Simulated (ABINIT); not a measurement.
# AlP (P6_3mc): G0W0 with ABINIT, start to end

Aim: the G0W0 gap of AlP (P6_3mc) on LDA, step by step.

Main program and level: ABINIT 10.8.3; LDA and many-body steps on it, plane waves.

## Step 1: Starting point

Symmetry: P6_3mc, No. 186, hexagonal system. Conventional cell: a = 3.863 Å, b = 3.863 Å, c = 6.341 Å, α = 90.00°, β = 90.00°, γ = 120.00°. Nearest to Al lie 4 P at 2.37 to 2.38 Å. Nearest to P lie 4 Al at 2.37 to 2.38 Å. Farther neighbours are not listed.

Structure file:

```cif
data_structure
_symmetry_space_group_name_H-M 'P 1'
_symmetry_Int_Tables_number 1
_cell_length_a 3.8635
_cell_length_b 3.8635
_cell_length_c 6.3414
_cell_angle_alpha 90.000
_cell_angle_beta 90.000
_cell_angle_gamma 120.000
_cell_volume 81.97
loop_
_atom_site_label
_atom_site_type_symbol
_atom_site_fract_x
_atom_site_fract_y
_atom_site_fract_z
_atom_site_occupancy
Al1 Al 0.33333 0.66667 0.00007 1
Al2 Al 0.66667 0.33333 0.50007 1
P3 P 0.33333 0.66667 0.37493 1
P4 P 0.66667 0.33333 0.87493 1
```

The cell and positions are those that the Materials Project relaxed with its own functionals (PBE, PBE+U or r2SCAN), kept fixed. This is not the form that AlP usually takes at ambient conditions.

## Step 2: Ground state

This step: ABINIT 10.8.3; DFT, LDA, plane waves, norm-conserving pseudopotentials.

The ground-state density comes first.

Contents of run.abi:

```
acell 3*1.0 Angstrom
rprim 
  3.863482788917 0.000000000021 0.000000000000
  -1.931741394477 3.345874242275 0.000000000000
  0.000000000000 0.000000000000 6.341443150000
ntypat 2
znucl 13 15
natom 4
typat 1 1 2 2
xred 
  0.333333333333 0.666666666667 0.000069000000
  0.666666666667 0.333333333333 0.500069000000
  0.333333333333 0.666666666667 0.374931000000
  0.666666666667 0.333333333333 0.874931000000
pp_dirpath "pseudos"
pseudos "Al.upf, P.upf"
ecut 18
ngkpt 6 6 4
nshiftk 1
shiftk 0 0 0
kptopt 1
chksymbreak 0
nband 14
occopt 1
tolvrs 1e-10
nstep 60
prtwf 0
optforces 0
optstress 0
indata_prefix "in"
outdata_prefix "out"
tmpdata_prefix "tmp"
```

Run with:

```console
OMP_NUM_THREADS=1 mpirun -n 4 abinit run.abi > log
```

Numbers of over 12 decimals in the logs are rounded to 6 here.

Output:

```text
.Version 10.8.3 of ABINIT. v10.8.2 released Aug 2026.

 Symmetries : space group P6_3 m c (#186); Bravais hP (primitive hexag.)
================================================================================
 Values of the parameters that define the memory need of the present run
     intxc =       0    ionmov =       0      iscf =       7    lmnmax =       6
     lnmax =       6     mgfft =      48  mpssoang =       3    mqgrid =    3001
     natom =       4  nloc_mem =       1    nspden =       1   nspinor =       1
    nsppol =       1      nsym =      12    n1xccc =    2501    ntypat =       2
    occopt =       1   xclevel =       1
-    mband =          14        mffmem =           1         mkmem =           6
       mpw =        2040          nfft =       43200          nkpt =          21
================================================================================
  Rough estimation (10% accuracy) of disk space for files :
================================================================================

--------------------------------------------------------------------------------
------------- Echo of variables that govern the present computation ------------
--------------------------------------------------------------------------------
 -outvars: echo values of preprocessed input variables --------
            acell      1.8897261259E+00  1.8897261259E+00  1.8897261259E+00 Bohr

      chksymbreak           0
             ecut      1.80000000E+01 Hartree
-          fftalg         312

              ixc       -1012
              kpt      0.00000000E+00  0.00000000E+00  0.00000000E+00
                       1.66666667E-01  0.00000000E+00  0.00000000E+00
                       3.33333333E-01  0.00000000E+00  0.00000000E+00
                       5.00000000E-01  0.00000000E+00  0.00000000E+00
                       1.66666667E-01  1.66666667E-01  0.00000000E+00
                       3.33333333E-01  1.66666667E-01  0.00000000E+00
                       3.33333333E-01  3.33333333E-01  0.00000000E+00
                       0.00000000E+00  0.00000000E+00  2.50000000E-01
                       1.66666667E-01  0.00000000E+00  2.50000000E-01
   [... 10 further rows ...]
                       3.33333333E-01  1.66666667E-01  5.00000000E-01
                       3.33333333E-01  3.33333333E-01  5.00000000E-01
         kptrlatt        6    0    0      0    6    0      0    0    4
          kptrlen      4.38055462E+01
P           mkmem           6
            natom           4
            nband          14
            ngfft          30      30      48
             nkpt          21
            nstep          60
             nsym          12
           ntypat           2
              occ      2.000000  2.000000  2.000000  2.000000  2.000000  2.000000
                       2.000000  2.000000  0.000000  0.000000  0.000000  0.000000
                       0.000000  0.000000
        optforces           0
        optstress           0
            prtwf           0
            rprim      3.8634827889E+00  2.1000000000E-11  0.0000000000E+00
[...]
spgroup         186

           tolvrs      1.00000000E-10

             xred      3.3333333333E-01  6.6666666667E-01  6.9000000000E-05
[...]
znucl       13.00000   15.00000

================================================================================

 chkinp: Checking input parameters for consistency.

================================================================================
== DATASET  1 ==================================================================
-   mpi_nproc: 4, omp_nthreads: 1 (-1 if OMP is not activated)

--- !DatasetInfo
iteration_state: {dtset: 1, }
dimensions: {natom: 4, nkpt: 21, mband: 14, nsppol: 1, nspinor: 1, nspden: 1, mpw: 2040, }
cutoff_energies: {ecut:  18.0, pawecutdg:  -1.0, }
electrons: {nelect:   1.60000000E+01, charge:   0.00000000E+00, occopt:   1.00000000E+00, tsmear:   1.00000000E-02, }

 Real(R)+Recip(G) space primitive vectors, cartesian coordinates (Bohr,Bohr^-1):
 R(1)=  7.3009244  0.0000000  0.0000000  G(1)=  0.1369690  0.0790791  0.0000000
 R(2)= -3.6504622  6.3227860  0.0000000  G(2)=  0.0000000  0.1581581  0.0000000
 R(3)=  0.0000000  0.0000000 11.9835908  G(3)=  0.0000000  0.0000000  0.0834474
 Unit cell volume ucvol=  5.5318870E+02 bohr^3
 Angles (23,13,12)=  9.00000000E+01  9.00000000E+01  1.20000000E+02 degrees

 getcut: wavevector=  0.0000  0.0000  0.0000  ngfft=  30  30  48
         ecut(hartree)=     18.000   => boxcut(ratio)=   2.09726

--- Pseudopotential description ------------------------------------------------
- Al Generated using ONCVPSP code by D. R. Hamann
- 13.00000   3.00000  180309                  znucl, zion, pspdat
12 -1012 2 -1 1854                            pspcod,pspxc,lmax,lloc,mmax
     nproj     2     2     2
  pspatm : epsatm=    0.57439143
         --- l  ekb(1:nproj) -->
[...]
pspatm: atomic psp has been read  and splines computed

- P Generated using ONCVPSP code by D. R. Hamann
- 15.00000   5.00000  180309                  znucl, zion, pspdat
12 -1012 2 -1 1298                            pspcod,pspxc,lmax,lloc,mmax
     nproj     2     2     2
  pspatm : epsatm=    7.03163270
         --- l  ekb(1:nproj) -->
[...]
pspatm: atomic psp has been read  and splines computed

   2.43392772E+02                                ecore*ucvol(ha*bohr**3)
--------------------------------------------------------------------------------

_setup2: Arith. and geom. avg. npw (full set) are    2017.549    2017.524

================================================================================

--- !BeginCycle
iteration_state: {dtset: 1, }
solver: {iscf: 7, nstep: 60, nline: 4, wfoptalg: 0, }
tolerances: {tolvrs: 1.00E-10, }

     iter   Etot(hartree)      deltaE(h)  residm     vres2
 ETOT  1  -18.689663703246    -1.869E+01 3.163E-02 6.203E+01
 ETOT  2  -18.721524742044    -3.186E-02 3.513E-03 3.530E+00
 ETOT  3  -18.723003949257    -1.479E-03 1.949E-03 7.741E-02
 ETOT  4  -18.723018159561    -1.421E-05 1.001E-03 2.440E-03
 ETOT  5  -18.723018478810    -3.192E-07 3.430E-04 1.858E-05
 ETOT  6  -18.723018482142    -3.331E-09 2.347E-04 7.434E-07
 ETOT  7  -18.723018482305    -1.635E-10 1.176E-04 2.797E-08
 ETOT  8  -18.723018482310    -5.056E-12 7.467E-05 2.877E-10
 ETOT  9  -18.723018482310    -1.208E-13 5.698E-05 5.407E-12

 At SCF step    9       vres2   =  5.41E-12 < tolvrs=  1.00E-10 =>converged.

--- !ResultsGS
iteration_state: {dtset: 1, }
comment   : Summary of ground state results
lattice_vectors:
- [  7.3009244,   0.0000000,   0.0000000, ]
- [ -3.6504622,   6.3227860,   0.0000000, ]
- [  0.0000000,   0.0000000,  11.9835908, ]
lattice_lengths: [   7.30092,    7.30092,   11.98359, ]
lattice_angles: [ 90.000,  90.000, 120.000, ] # degrees, (23, 13, 12)
lattice_volume:   5.5318870E+02
convergence: {deltae: -1.208E-13, res2:  5.407E-12, residm:  5.698E-05, diffor:  0.000E+00, }
etotal    :  -1.87230185E+01
entropy   :   0.00000000E+00
fermie    :   1.51598032E-01
cartesian_stress_tensor: null
pressure_GPa: null
xred      :
- [  3.3333E-01,   6.6667E-01,   6.9000E-05, Al]
- [  6.6667E-01,   3.3333E-01,   5.0007E-01, Al]
- [  3.3333E-01,   6.6667E-01,   3.7493E-01,  P]
- [  6.6667E-01,   3.3333E-01,   8.7493E-01,  P]
cartesian_forces: null
force_length_stats: {min: null, max: null, mean: null, }

 Integrated electronic density in atomic spheres:
 ------------------------------------------------
 Atom  Sphere_radius  Integrated_density
[...]
4        2.00000          2.86935543
================================================================================

 ----iterations are completed or convergence reached----

 Mean square residual over all n,k,spin=   56.690E-08; max=  56.981E-06
 reduced coordinates (array xred) for    4 atoms
       0.333333333333      0.666666666667      0.000069000000
       0.666666666667      0.333333333333      0.500069000000
       0.333333333333      0.666666666667      0.374931000000
       0.666666666667      0.333333333333      0.874931000000
 rms dE/dt=  0.0000E+00; max dE/dt=  0.0000E+00; dE/dt below (all hartree)
    1       0.000000000000      0.000000000000      0.000000000000
    2       0.000000000000      0.000000000000      0.000000000000
    3       0.000000000000      0.000000000000      0.000000000000
    4       0.000000000000      0.000000000000      0.000000000000

 cartesian coordinates (angstrom) at end:
    1     -1.233e-11     2.230583     0.00043756
    2      1.931741     1.115291     3.171159
    3     -1.233e-11     2.230583     2.377604
    4      1.931741     1.115291     5.548325
 length scales=  1.889726125908  1.889726125908  1.889726125908 bohr
              =  1.000000000000  1.000000000000  1.000000000000 angstroms
 prteigrs : about to open file out_EIG
 Fermi (or HOMO) energy (hartree) =   0.15160   Average Vxc (hartree)=  -0.33886
 Eigenvalues (hartree) for nkpt=  21  k points:
 kpt#   1, nband= 14, wtk=  0.00694, kpt=  0.0000  0.0000  0.0000 (reduced coord)
  -0.27416   -0.21250   -0.05647    0.11733    0.11733    0.14737    0.15160    0.15160
   0.23453    0.26361    0.30418    0.30418    0.32185    0.36178
 prteigrs : prtvol=0 or 1, do not print more k-points.

--- !EnergyTerms
iteration_state     : {dtset: 1, }
comment             : Components of total free energy in Hartree
kinetic             :  6.78105737474038E+00
hartree             :  1.86523138593988E+00
xc                  : -6.33473146079858E+00
Ewald energy        : -1.73758656400517E+01
psp_core            :  4.39981459546920E-01
local_psp           : -7.09670090191855E+00
non_local_psp       :  2.99800930023131E+00
total_energy        : -1.87230184823103E+01
total_energy_eV     : -5.09479287612787E+02
band_energy         : -2.48497237169410E-01

== END DATASET(S) ==============================================================
================================================================================

 -outvars: echo values of variables after computation  --------
           etotal     -1.8723018482E+01
            nband          14
             nkpt          21
          spgroup         186
 [... the other variables as echoed above ...]

 Calculation completed.
```

The job ended after 8.2 s (4 MPI ranks of Arm Neoverse V1, shared host; peak memory 0.27 GiB; 32 s of CPU time).

Numbers from this step:

```yaml
total_energy: -509.4793 eV
gap: 1.808 eV
k_of_the_valence_top: 0, 0, 0
k_of_the_conduction_bottom: 0.5, 0, 0
least_direct_gap: 2.257 eV
```

The gap is indirect, with the least direct gap 0.45 eV higher.

(Part 1 of 3 ends here.)

[Paths, hosts, dates, memory and timing lines, banners, echoed tables and standing remarks are left out of the program output.]

[Logs are printed without paths, hosts, clocks, repeated set-up lines and the standing remarks that a program may print on its own settings, such as how far it seeks lower states.]

[Runs of the session that timed out or met a known fault of the program may be left out.]

[Hosts, paths, dates, database ids (printed as entryN), source tags and the programs' standing remarks are cut or masked in the printed files.]

[G0W0 gaps are taken among the corrected bands and points alone; a level outside them can change the order at an edge.]

[Where the unnamed code stands beside ABINIT at settings called matched, ABINIT's density can come from a denser mesh and the files from another edition; pairs whose starting gaps differed by over 0.03 eV were left out, so agreement reads better than it is.]
